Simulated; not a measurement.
## Br_C (0) in a 108-atom cell of SiC (P6_3mc)

How does the lattice of SiC (P6_3mc) respond to Br_C at charge 0, and which states lie at the filling edge? The model is a cell of 108 host atoms with 1 C taken out and 1 Br put in.

Calculated with an electronic-structure code; plane-wave PAW DFT, r2SCAN; relaxation and single points of a defect supercell.

### 1. Set-up

The cell holds 108 atoms: 54 Si, 53 C and 1 Br. Its edges and angles: a = 9.236 Å, b = 9.236 Å, c = 15.108 Å, α = 90.0°, β = 90.0°, γ = 120.0°. It derives from SiC (space group P6_3mc). Nearest the centre at fractional (0.556, 0.444, 0.542): Br59 at 0.00 Å, Si89 at 1.89 Å, Si53 at 1.89 Å, Si101 at 1.89 Å, Si51 at 1.89 Å, C23 at 3.08 Å, C47 at 3.08 Å, C11 at 3.08 Å.

Known beforehand: the electronic dielectric constant, (7.09, 7.09, 7.35), and the static one, (10.43, 10.43, 10.95), computed on the host (DFPT, PBEsol, on the r2SCAN cell), and a cell off the functional's own equilibrium shifts the ionic part.

The cell's shortest repeat is 9.2 Å.

The run is spin-polarised, with the moment locked to 1 μB.

### 2. Geometry, r2SCAN

Random displacements of about 0.05 Å break the site symmetry at the start, so that the relaxation can reach a distorted minimum if there is one. Forces are taken at one point at (¼, ¼, ¼). The electron count is odd, so at least one spin is unpaired; this run locks the moment at 1 μB.

Input file q0_M1.relax/input.yaml:

```yaml
crystal:
  lattice:
    - [9.23599493, 0.0, 0.0]
    - [-4.61799746, 7.99860624, 0.0]
    - [0.0, 0.0, 15.1078644]
  atoms:
    - { symbol: Si, position: [0.11111111, 0.22222222, 0.8329854] }
    - { symbol: Si, position: [0.22222222, 0.11111111, 0.3329854] }
    - { symbol: Si, position: [0.22222222, 0.11111111, 0.66650102] }
[... 1 atom line left out ...]
    - { symbol: Si, position: [0.0, 0.0, 0.49972248] }
[... 3 atom lines left out ...]
    - { symbol: C, position: [0.11111111, 0.22222222, 0.70799668] }
[... 1 atom line left out ...]
    - { symbol: C, position: [0.22222222, 0.11111111, 0.54152848] }
[... 2 atom lines left out ...]
    - { symbol: Si, position: [0.22222222, 0.44444444, 0.3329854] }
    - { symbol: Si, position: [0.22222222, 0.44444444, 0.66650102] }
[... 1 atom line left out ...]
    - { symbol: Si, position: [0.0, 0.33333333, 0.49972248] }
[... 5 atom lines left out ...]
    - { symbol: C, position: [0.22222222, 0.44444444, 0.54152848] }
[... 5 atom lines left out ...]
    - { symbol: Si, position: [0.0, 0.66666667, 0.49972248] }
[... 2 atom lines left out ...]
    - { symbol: C, position: [0.0, 0.66666667, 0.37436694] }
[... 4 atom lines left out ...]
    - { symbol: Si, position: [0.44444444, 0.22222222, 0.8329854] }
    - { symbol: Si, position: [0.55555556, 0.11111111, 0.3329854] }
    - { symbol: Si, position: [0.55555556, 0.11111111, 0.66650102] }
[... 1 atom line left out ...]
    - { symbol: Si, position: [0.33333333, 0.0, 0.49972248] }
[... 2 atom lines left out ...]
    - { symbol: C, position: [0.33333333, 0.0, 0.37436694] }
    - { symbol: C, position: [0.44444444, 0.22222222, 0.70799668] }
[... 1 atom line left out ...]
    - { symbol: C, position: [0.55555556, 0.11111111, 0.54152848] }
[... 1 atom line left out ...]
    - { symbol: Si, position: [0.44444444, 0.55555556, 0.8329854] }
    - { symbol: Si, position: [0.55555556, 0.44444444, 0.3329854] }
    - { symbol: Si, position: [0.55555556, 0.44444444, 0.66650102] }
[... 1 atom line left out ...]
    - { symbol: Si, position: [0.33333333, 0.33333333, 0.49972248] }
[... 2 atom lines left out ...]
    - { symbol: C, position: [0.33333333, 0.33333333, 0.37436694] }
    - { symbol: C, position: [0.44444444, 0.55555556, 0.70799668] }
[... 1 atom line left out ...]
    - { symbol: Br, position: [0.55555556, 0.44444444, 0.54152848] }
[... 2 atom lines left out ...]
    - { symbol: Si, position: [0.55555556, 0.77777778, 0.3329854] }
    - { symbol: Si, position: [0.55555556, 0.77777778, 0.66650102] }
[... 1 atom line left out ...]
    - { symbol: Si, position: [0.33333333, 0.66666667, 0.49972248] }
[... 2 atom lines left out ...]
    - { symbol: C, position: [0.33333333, 0.66666667, 0.37436694] }
[... 2 atom lines left out ...]
    - { symbol: C, position: [0.55555556, 0.77777778, 0.54152848] }
[... 5 atom lines left out ...]
    - { symbol: Si, position: [0.66666667, 0.0, 0.49972248] }
[... 3 atom lines left out ...]
    - { symbol: C, position: [0.77777778, 0.22222222, 0.70799668] }
[... 3 atom lines left out ...]
    - { symbol: Si, position: [0.77777778, 0.55555556, 0.8329854] }
    - { symbol: Si, position: [0.88888889, 0.44444444, 0.3329854] }
    - { symbol: Si, position: [0.88888889, 0.44444444, 0.66650102] }
[... 1 atom line left out ...]
    - { symbol: Si, position: [0.66666667, 0.33333333, 0.49972248] }
[... 2 atom lines left out ...]
    - { symbol: C, position: [0.66666667, 0.33333333, 0.37436694] }
    - { symbol: C, position: [0.77777778, 0.55555556, 0.70799668] }
[... 1 atom line left out ...]
    - { symbol: C, position: [0.88888889, 0.44444444, 0.54152848] }
[... 2 atom lines left out ...]
    - { symbol: Si, position: [0.88888889, 0.77777778, 0.3329854] }
    - { symbol: Si, position: [0.88888889, 0.77777778, 0.66650102] }
[... 1 atom line left out ...]
    - { symbol: Si, position: [0.66666667, 0.66666667, 0.49972248] }
[... 2 atom lines left out ...]
    - { symbol: C, position: [0.66666667, 0.66666667, 0.37436694] }
    - { symbol: C, position: [0.77777778, 0.88888889, 0.70799668] }
[... 1 atom line left out ...]
    - { symbol: C, position: [0.88888889, 0.77777778, 0.54152848] }
    - { symbol: C, position: [0.77777778, 0.88888889, 0.04152848] }
  host:
    repeats: [3, 3, 1]
    atoms:
      - { symbol: Si, position: [0.33333333, 0.66666667, 0.8329854] }
      - { symbol: Si, position: [0.66666667, 0.33333333, 0.3329854] }
      # ... 10 more atoms of the perfect host
basis:
  ecutwfc: 500
  xc_grid: 2
hamiltonian:
  xc: r2scan
  pseudopotentials: { kind: paw, paw: { folder: soft_1 } }
kpoints:
  mp_grid: { grid: [1, 1, 1], shift: [0.25, 0.25, 0.25] }
magnetization:
  spin_polarized: true
  initial_magnetization: 1
  spin_locking: { lock_magnetization: hard }
scf:
  occupations: { method: fixed }
  max_iter: 60
output:
  forces: true
  charged_corrections:
    epsilon: [7.09, 7.09, 7.35]
    static_epsilon: [10.43, 10.43, 10.95]
    defect_position: [0.555556, 0.444444, 0.541528]
relax:
  f_tol: 0.02
  max_steps: 80
  random_displacement: { amplitude: 0.05, seed: 745 }
checkpoint:
  write: "../q0_M1.relax.run"
  compress: false
  write_wavefunctions: true
  write_every: 100000
```

Run with:

```
dft run input.yaml --threads 8 --pin off --max-ram 15073MiB --backend cpu --events-out ev --progress --plain --runs-dir out
```

Numbers of over 12 decimals in the logs are rounded to 6 here.

Log:

```text
[... repeated set-up lines and file paths are left out, and long positions are rounded to six places ...]
Warning: This run holds its total moment fixed (magnetization.spin_locking.lock_magnetization: hard) and mixes its density by anderson or broyden (scf.mixing.algorithm, typed or taken by auto). [...]
Engine: dft, aarch64-unknown-linux-gnu
Pseudopotentials: kind: paw
Pseudopotential: Si, paw, valence charge 4, recommended cutoff 500 eV (meta_gga), soft_1/Si.paw
Pseudopotential: C, paw, valence charge 4, recommended cutoff 500 eV (meta_gga), soft_1/C.paw
Pseudopotential: Br, paw, valence charge 7, recommended cutoff 500 eV (meta_gga), soft_1/Br.paw
Functional definition: r2SCAN
  parameter k0 = 0.174
  parameter k1 = 0.065
  parameter a1 = 4.9479
  exchange = r2scan_x(k0 = k0, k1 = k1, a1 = a1)
  correlation = r2scan_c
Crystal: 108 atoms, lattice volume = 1116.095 Å³
Basis set: ecut = 500 eV, 28399 PW (Γ), exchange–correlation on 144×144×240 points (8 copies of the dense FFT grid, shifted against one another)
Bands: 326, of which v1, the nominal top of the filled ones, is band 218 counted from 1 (217 counted from 0)
Symmetry: 1 space group operations
k-points: 1
Non-local potential: Si, projectors of the file, l = 0: 2, l = 1: 2, l = 2: 1
Non-local potential: C, projectors of the file, l = 0: 2, l = 1: 2, l = 2: 1
Non-local potential: Br, projectors of the file, l = 0: 2, l = 1: 2, l = 2: 2
PAW form: soft (Blöchl's): semilocal exchange-correlation on the pseudo side does not see the compensation charge
PAW frozen core: Si, regenerated for the run's functional (the file was generated under x = pbe(κ = 0.804, μ = 0.219515), c = pbe(β = 0.066725))
PAW frozen core: C, regenerated for the run's functional (the file was generated under x = pbe(κ = 0.804, μ = 0.219515), c = pbe(β = 0.066725))
PAW frozen core: Br, regenerated for the run's functional (the file was generated under x = pbe(κ = 0.804, μ = 0.219515), c = pbe(β = 0.066725))
PAW one-centre angular grid: Si, 302 points (default); XC on 160 Gauss nodes
PAW one-centre angular grid: C, 302 points (default); XC on 219 of its mesh's 2255 points in the sphere
PAW one-centre angular grid: Br, 302 points (default); XC on 160 Gauss nodes
Initial density: superposition of atomic densities (chi_scale 0.1, normalization cell, long waves kept (reshape's long-wave potential 0.42 eV rms))
Starting moments: Σ|m| = 1 μB on 108 of 108 sites
Initial wavefunctions: pseudopotential atomic-orbital guess
Functional: x = r2scan, c = r2scan; τ floored in thin density (d = 2e-4 eV/Å³)
SCF iter   1: F=—  HF=-50738.005820 eV  |F-HF|=—  |Δ(HF+E_count)|=         —  Δρ=7.28e-2 (↑7.23e-2 ↓7.28e-2)  dr2=3.52e2  dr2_τ=7.49e0  dr2_m=5.41e-3  M=1.000 μB ∫|m|=1.001 μB  β_m=1.20  ethr=3.10e-3  ⟨swp⟩=5.0  Hψ=2224  notcnv=0  defer=210
preconditioner: auto → Resta (q_TF=auto, 2.332 Å⁻¹)  ε∞=3.8  [insulator: Δε(μ)=0.027 eV  Ē_g=13.793 eV  n_scr=244 (ndim 8)  ℏωp=23.2 eV  f_vac=0.000  ε∞_Penn≈3.8]
spin=Collinear: Resta preconditioning applied to the charge; magnetization (m = ρ↑ − ρ↓) channel mixes plain (no charge-response kernel on spin).
SCF iter   2: F=—  HF=-50672.746809 eV  |F-HF|=—  |Δ(HF+E_count)|=    6.53e1  Δρ=4.22e-2 (↑4.18e-2 ↓4.22e-2)  dr2=1.04e2  dr2_τ=4.13e-1  dr2_m=1.40e-2  M=1.000 μB ∫|m|=1.225 μB  β_m=1.20  ethr=3.10e-3  ⟨swp⟩=4.5  Hψ=1131  notcnv=0  defer=210  κ⁻¹=1.0e0(r=1)
SCF iter   3: F=—  HF=-50653.580402 eV  |F-HF|=—  |Δ(HF+E_count)|=    1.92e1  Δρ=1.84e-2 (↑1.84e-2 ↓1.81e-2)  dr2=1.32e1  dr2_τ=4.64e-2  dr2_m=2.39e-2  M=1.000 μB ∫|m|=1.336 μB  β_m=1.20  ethr=3.10e-3  ⟨swp⟩=5.5  Hψ=1474  notcnv=0  defer=213  κ⁻¹=1.2e-1(r=2)
SCF iter   4: F=—  HF=-50653.916807 eV  |F-HF|=—  |Δ(HF+E_count)|=   3.36e-1  Δρ=1.14e-2 (↑1.13e-2 ↓1.14e-2)  dr2=3.98e0  dr2_τ=1.73e-2  dr2_m=2.06e-3  M=1.000 μB ∫|m|=1.191 μB  β_m=1.20  ethr=3.04e-3  ⟨swp⟩=3.5  Hψ=1114  notcnv=0  defer=210  κ⁻¹=8.6e-3(r=3)
SCF iter   5: F=—  HF=-50654.455871 eV  |F-HF|=—  |Δ(HF+E_count)|=   5.39e-1  Δρ=4.40e-3 (↑4.37e-3 ↓4.40e-3)  dr2=5.83e-1  dr2_τ=3.40e-3  dr2_m=3.41e-3  M=1.000 μB ∫|m|=1.200 μB  β_m=1.20  ethr=9.14e-4  ⟨swp⟩=6.5  Hψ=815  notcnv=0  defer=213  κ⁻¹=8.6e-4(r=4)
SCF iter   6: F=—  HF=-50654.547793 eV  |F-HF|=—  |Δ(HF+E_count)|=   9.19e-2  Δρ=1.68e-3 (↑1.68e-3 ↓1.64e-3)  dr2=8.39e-2  dr2_τ=5.85e-4  dr2_m=2.05e-3  M=1.000 μB ∫|m|=1.183 μB  β_m=1.20  ethr=1.34e-4  ⟨swp⟩=4.0  Hψ=905  notcnv=0  defer=212  κ⁻¹=4.4e-4(r=5)
SCF iter   7: F=—  HF=-50654.562877 eV  |F-HF|=—  |Δ(HF+E_count)|=   1.51e-2  Δρ=5.23e-4 (↑5.23e-4 ↓5.20e-4)  dr2=8.61e-3  dr2_τ=6.38e-5  dr2_m=1.46e-4  M=1.000 μB ∫|m|=1.162 μB  β_m=1.20  ethr=1.93e-5  ⟨swp⟩=5.5  Hψ=798  notcnv=0  defer=213  κ⁻¹=5.6e-5(r=6)
SCF iter   8: F=—  HF=-50654.564336 eV  |F-HF|=—  |Δ(HF+E_count)|=   1.46e-3  Δρ=3.55e-4 (↑3.55e-4 ↓3.50e-4)  dr2=3.13e-3  dr2_τ=2.33e-5  dr2_m=7.57e-6  M=1.000 μB ∫|m|=1.157 μB  β_m=1.20  ethr=1.98e-6  ⟨swp⟩=4.0  Hψ=1099  notcnv=0  defer=213  κ⁻¹=6.9e-6(r=7)
SCF iter   9: F=—  HF=-50654.565323 eV  |F-HF|=—  |Δ(HF+E_count)|=   9.87e-4  Δρ=1.41e-4 (↑1.32e-4 ↓1.41e-4)  dr2=4.87e-4  dr2_τ=3.41e-6  dr2_m=7.86e-6  M=1.000 μB ∫|m|=1.159 μB  β_m=1.20  ethr=7.19e-7  ⟨swp⟩=3.0  Hψ=1006  notcnv=0  defer=213  κ⁻¹=1.2e-6(r=8)
SCF iter  10: F=—  HF=-50654.565551 eV  |F-HF|=—  |Δ(HF+E_count)|=   2.29e-4  Δρ=4.77e-5 (↑4.77e-5 ↓4.59e-5)  dr2=9.67e-5  dr2_τ=4.54e-7  dr2_m=1.19e-6  M=1.000 μB ∫|m|=1.159 μB  β_m=1.20  ethr=1.12e-7  ⟨swp⟩=3.0  Hψ=881  notcnv=0  defer=213  κ⁻¹=1.0e-6(r=8)
SCF iter  11: F=—  HF=-50654.565580 eV  |F-HF|=—  |Δ(HF+E_count)|=   2.85e-5  Δρ=1.49e-5 (↑1.49e-5 ↓1.42e-5)  dr2=6.41e-6  dr2_τ=4.80e-8  dr2_m=2.81e-7  M=1.000 μB ∫|m|=1.158 μB  β_m=1.20  ethr=2.30e-9  ⟨swp⟩=3.5  Hψ=2243  notcnv=0  κ⁻¹=1.8e-6(r=8)
SCF iter  12: F=-50654.565580 eV  HF=-50654.565581 eV  |F-HF|=8.55e-7  |Δ(HF+E_count)|=   9.76e-7  Δρ=9.17e-6 (↑8.89e-6 ↓9.17e-6)  dr2=2.60e-6  dr2_τ=1.59e-8  dr2_m=1.16e-8  M=1.000 μB ∫|m|=1.158 μB  ethr=1.47e-9  ⟨swp⟩=5.0  Hψ=1535  notcnv=0
SCF 1 converged in 12 iterations: F = -50654.565580 eV  dr2 = 2.60e-6
  greatest PAW one-centre occupation: 0.948 electrons in one spin orbital (limit 2), on the Br atom at site 58 (counted from 0), in its partial waves of l = 0
relax step   1: F+E_penalty+E_count = -50654.56558005 eV  Δ(F+E_penalty+E_count) = +0.000e0 eV  max|allowed force component| = 1.824e1 eV/Å  Δτ_max = 0.0000 Å  (12 SCF iters, dr2 threshold 1.00e-5 eV, accepted)
[... the SCF cycles and remarks between the steps are left out from here to the last step ...]
[...]
relax step  10: F+E_penalty+E_count = -50669.04441590 eV  Δ(F+E_penalty+E_count) = -1.444e-3 eV  max|allowed force component| = 9.470e-2 eV/Å  Δτ_max = 0.0334 Å  (9 SCF iters, dr2 threshold 7.32e-6 eV, accepted)
relax step  11: F+E_penalty+E_count = -50669.04670833 eV  Δ(F+E_penalty+E_count) = -2.292e-3 eV  max|allowed force component| = 5.925e-2 eV/Å  Δτ_max = 0.0060 Å  (6 SCF iters, dr2 threshold 8.97e-6 eV, accepted)
relax step  12: F+E_penalty+E_count = -50669.04156868 eV  Δ(F+E_penalty+E_count) = +5.140e-3 eV  max|allowed force component| = 1.224e-1 eV/Å  Δτ_max = 0.0389 Å  (8 SCF iters, dr2 threshold 1.37e-6 eV, rejected (line search))
relax step  13: F+E_penalty+E_count = -50669.04850685 eV  Δ(F+E_penalty+E_count) = -1.799e-3 eV  max|allowed force component| = 7.553e-2 eV/Å  Δτ_max = 0.0190 Å  (10 SCF iters, accepted)
relax step  14: F+E_penalty+E_count = -50669.04853809 eV  Δ(F+E_penalty+E_count) = -3.124e-5 eV  max|allowed force component| = 6.002e-2 eV/Å  Δτ_max = 0.0131 Å  (6 SCF iters, dr2 threshold 2.23e-6 eV, accepted)
relax step  15: F+E_penalty+E_count = -50669.04888937 eV  Δ(F+E_penalty+E_count) = -3.513e-4 eV  max|allowed force component| = 5.619e-3 eV/Å  Δτ_max = 0.0059 Å  (6 SCF iters, dr2 threshold 2.27e-6 eV, accepted)
iter 1 solved again at ethr=5.01e-11 eV; its pass at ethr=3.10e-3 eV (dr2=2.18e-7 eV) is discarded
SCF iter   1: F=—  HF=-50669.048889 eV  |F-HF|=—  |Δ(HF+E_count)|=         —  Δρ=2.27e-6 (↑2.22e-6 ↓2.27e-6)  dr2=2.18e-7  dr2_τ=6.50e-10  dr2_m=2.38e-9  M=1.000 μB ∫|m|=2.036 μB  β_m=1.20  ethr=5.01e-11  ⟨swp⟩=1.0  Hψ=1470  notcnv=0  defer=213
SCF iter   2: F=—  HF=-50669.048889 eV  |F-HF|=—  |Δ(HF+E_count)|=   2.99e-8  Δρ=1.67e-6 (↑1.67e-6 ↓1.67e-6)  dr2=1.06e-7  dr2_τ=3.51e-10  dr2_m=2.69e-10  M=1.000 μB ∫|m|=2.036 μB  β_m=1.20  ethr=5.01e-11  ⟨swp⟩=2.0  Hψ=448  notcnv=0  defer=213  κ⁻¹=1.0e0(r=1)
SCF iter   3: F=-50669.048889 eV  HF=-50669.048889 eV  |F-HF|=8.34e-9  |Δ(HF+E_count)|=   3.74e-8  Δρ=8.00e-7 (↑7.99e-7 ↓8.00e-7)  dr2=2.45e-8  dr2_τ=1.10e-10  dr2_m=1.70e-10  M=1.000 μB ∫|m|=2.036 μB  ethr=2.30e-11  ⟨swp⟩=4.0  Hψ=1533  notcnv=0
SCF 16 converged in 3 iterations: F = -50669.048889 eV  dr2 = 2.45e-8
relax step  16: F+E_penalty+E_count = -50669.04888944 eV  Δ(F+E_penalty+E_count) = -6.700e-8 eV  max|allowed force component| = 5.542e-3 eV/Å  Δτ_max = 0.0000 Å  (3 SCF iters, accepted)
NSCF: frozen V_eff on 1 k-points
the band table was solved once a step of the walk had ended and its energy, with any forces and stress, was formed, with the checks that follow a solve (3508 applications of the Hamiltonian). They found nothing against the state; [...]
iter 1 solved again at ethr=5.62e-12 eV; its pass at ethr=3.10e-3 eV (dr2=2.45e-8 eV) is discarded
SCF iter   1: F=—  HF=-50669.048889 eV  |F-HF|=—  |Δ(HF+E_count)|=         —  Δρ=8.00e-7 (↑7.99e-7 ↓8.00e-7)  dr2=2.45e-8  dr2_τ=1.10e-10  dr2_m=1.70e-10  M=1.000 μB ∫|m|=2.036 μB  β_m=1.20  ethr=5.62e-12  ⟨swp⟩=1.0  Hψ=1810  notcnv=0
SCF iter   2: F=-50669.048889 eV  HF=-50669.048889 eV  |F-HF|=5.80e-9  |Δ(HF+E_count)|=   4.76e-9  Δρ=6.22e-7 (↑6.22e-7 ↓6.15e-7)  dr2=1.47e-8  dr2_τ=4.72e-11  dr2_m=1.43e-11  M=1.000 μB ∫|m|=2.036 μB  ethr=5.62e-12  ⟨swp⟩=2.5  Hψ=1096  notcnv=0
SCF 17 converged in 2 iterations: F = -50669.048889 eV  dr2 = 1.47e-8
NSCF: frozen V_eff on 1 k-points
the band table was solved once a step of the walk had ended and its energy, with any forces and stress, was formed, with the checks that follow a solve (2107 applications of the Hamiltonian). They found nothing against the state; [...]
SCF converged after 2 iterations
Stability not checked: this state was not tested for a lower state beside it, because the mixer in use, unlike msr1, does not test its closes by its own steps (another_mixer; see scf.mixing.algorithm and scf.lower_state_search)
Magnetization: 1.0000 μB (218.0000 up, 217.0000 down)
Absolute magnetization: 2.0417 μB (∫|ρ↑−ρ↓|, with the PAW one-centre terms)
Spin contamination: 0.3158 ħ² per cell (⟨S²⟩ above its minimum at these occupations)
Per-site moments (μB) at R_I (Å): [(-1.375493697349562e-5, 0.775255), (0.00192754, 0.769966), (0.00158813, 0.773871), [... 105 left out ...]
Free energy (F): -50669.048889 eV
Harris-Foulkes:  -50669.048889 eV  (|F-HF|=5.80e-9)
Internal energy: -50669.048889 eV  (E = F + TS)
E sigma→0 (E₀):  -50669.048889 eV
Fermi energy:    11.789303 (↑ 11.789303, ↓ 11.557996) eV
--- Per-component energies (eV) ---
  E_band       = 1416.859872
  E_kinetic    = 7286.024162
  E_local      = -5122.301450  (includes V_loc(G=0)·N_el)
  E_nonlocal   = 2414.219374
  E_hartree    = 1738.116778
  E_xc         = -5625.892365
  E_vxc        = -6433.624987  (∫ρ·V_xc dr)
  E_paw        = -35710.976426  (= ΣΔE_a)
  E_vpaw       = -503.104561  (= ΣTr[D̂ρ^β])
  E_aug_tail   = 0.000794  (compensation charges beyond the density's cutoff)
  E_vtau       = 299.412890  (kinetic-family band-sum trace: ∫τ·v_τ [+ j·A + Jᵃ·Aᵃ] dr)
  E_ewald      = -15642.641160
  E_core_change = -5.598597  (= ΣΔE_core)
  E_smearing   = -0.000000  (= −TS)
  E_closure    = -0.000000  (closes the sum)
  Σ components = -50669.048889   (vs F -50669.048889, Δ=0.00e0)
--- Forces (eV/Å), atoms counted from 1 ---
  atom   1  Si    -0.00009217     0.00052750     0.00002947
  atom   2  Si     0.00154590     0.00189843     0.00133498
  [... 8 atoms left out ...]
  atom  11  C     -0.00066994    -0.00168517     0.00086861
  [... 11 atoms left out ...]
  atom  23  C     -0.00044413     0.00049376     0.00029949
  [... 23 atoms left out ...]
  atom  47  C      0.00044287    -0.00076368    -0.00119235
  [... 3 atoms left out ...]
  atom  51  Si    -0.00055902     0.00227692    -0.00080060
  [... 1 atom left out ...]
  atom  53  Si    -0.00214925     0.00051116    -0.00024881
  [... 5 atoms left out ...]
  atom  59  Br    -0.00109672    -0.00000523     0.00158397
  [... 11 atoms left out ...]
  atom  71  C      0.00050970    -0.00164247    -0.00147965
  [... 17 atoms left out ...]
  atom  89  Si    -0.00025946     0.00202358    -0.00252749
  [... 11 atoms left out ...]
  atom 101  Si    -0.00181120     0.00184049    -0.00083097
  [... 5 atoms left out ...]
  atom 107  C     -0.00088257    -0.00121579    -0.00042264
  [... 1 atom left out ...]
  max |Σ_I F_I| component: 2.50e-2 eV/Å
--- Band table (eV) ---
  k-point 0 ↑: bands = ["-8.6746", "-6.3394", "-6.0889", "-5.9040", [... 318 left out ...] "18.2460", "18.2802", "18.3063", "18.3269"]
  k-point 0 ↓: bands = ["-8.6481", "-6.3136", "-6.0729", "-5.8710", [... 318 left out ...] "18.2657", "18.2966", "18.3183", "18.3401"]
--- Relaxed structure (16 steps of the walk, 14 accepted, 0 SCFs on fresh bases) ---
  F+E_penalty+E_count = -50669.04888944 eV   max|allowed force component| = 5.542e-3 eV/Å
  atoms:
    - { symbol: Si, position: [0.111300, 0.221273, 0.833643] }
    - { symbol: Si, position: [0.219293, 0.109568, 0.329970] }
    [... 8 atoms left out ...]
    - { symbol: C, position: [0.219776, 0.105199, 0.543996] }
    [... 11 atoms left out ...]
    - { symbol: C, position: [0.218584, 0.447274, 0.543236] }
    [... 23 atoms left out ...]
    - { symbol: C, position: [0.549738, 0.105575, 0.543816] }
    [... 3 atoms left out ...]
    - { symbol: Si, position: [0.555875, 0.444289, 0.702883] }
    [... 1 atom left out ...]
    - { symbol: Si, position: [0.264922, 0.300055, 0.487793] }
    [... 5 atoms left out ...]
    - { symbol: Br, position: [0.550462, 0.439507, 0.543079] }
    [... 11 atoms left out ...]
    - { symbol: C, position: [0.555353, 0.781246, 0.541595] }
    [... 17 atoms left out ...]
    - { symbol: Si, position: [0.701422, 0.298812, 0.487064] }
    [... 11 atoms left out ...]
    - { symbol: Si, position: [0.688743, 0.711387, 0.491686] }
    [... 5 atoms left out ...]
    - { symbol: C, position: [0.892883, 0.781249, 0.542352] }
    [... 1 atom left out ...]
```

Run time: 13 min. Hardware: 8 threads of Arm Neoverse V1, shared host; peak memory 5.5 GiB; 1.6 h of CPU time.

(Continued in part 2 of 2.)

[Logs are printed without paths, hosts, clocks, repeated set-up lines and the standing remarks that a program may print on its own settings, such as how far it seeks lower states.]

[Hosts, paths, dates, database ids (printed as entryN), source tags and the programs' standing remarks are cut or masked in the printed files.]

[A defect's name tells the site on which it was built; relaxed atoms can leave that site.]

[For some hosts the program warned that the k-mesh of the response run may be too coarse for force constants and the static dielectric constant; such warnings are not shown here.]
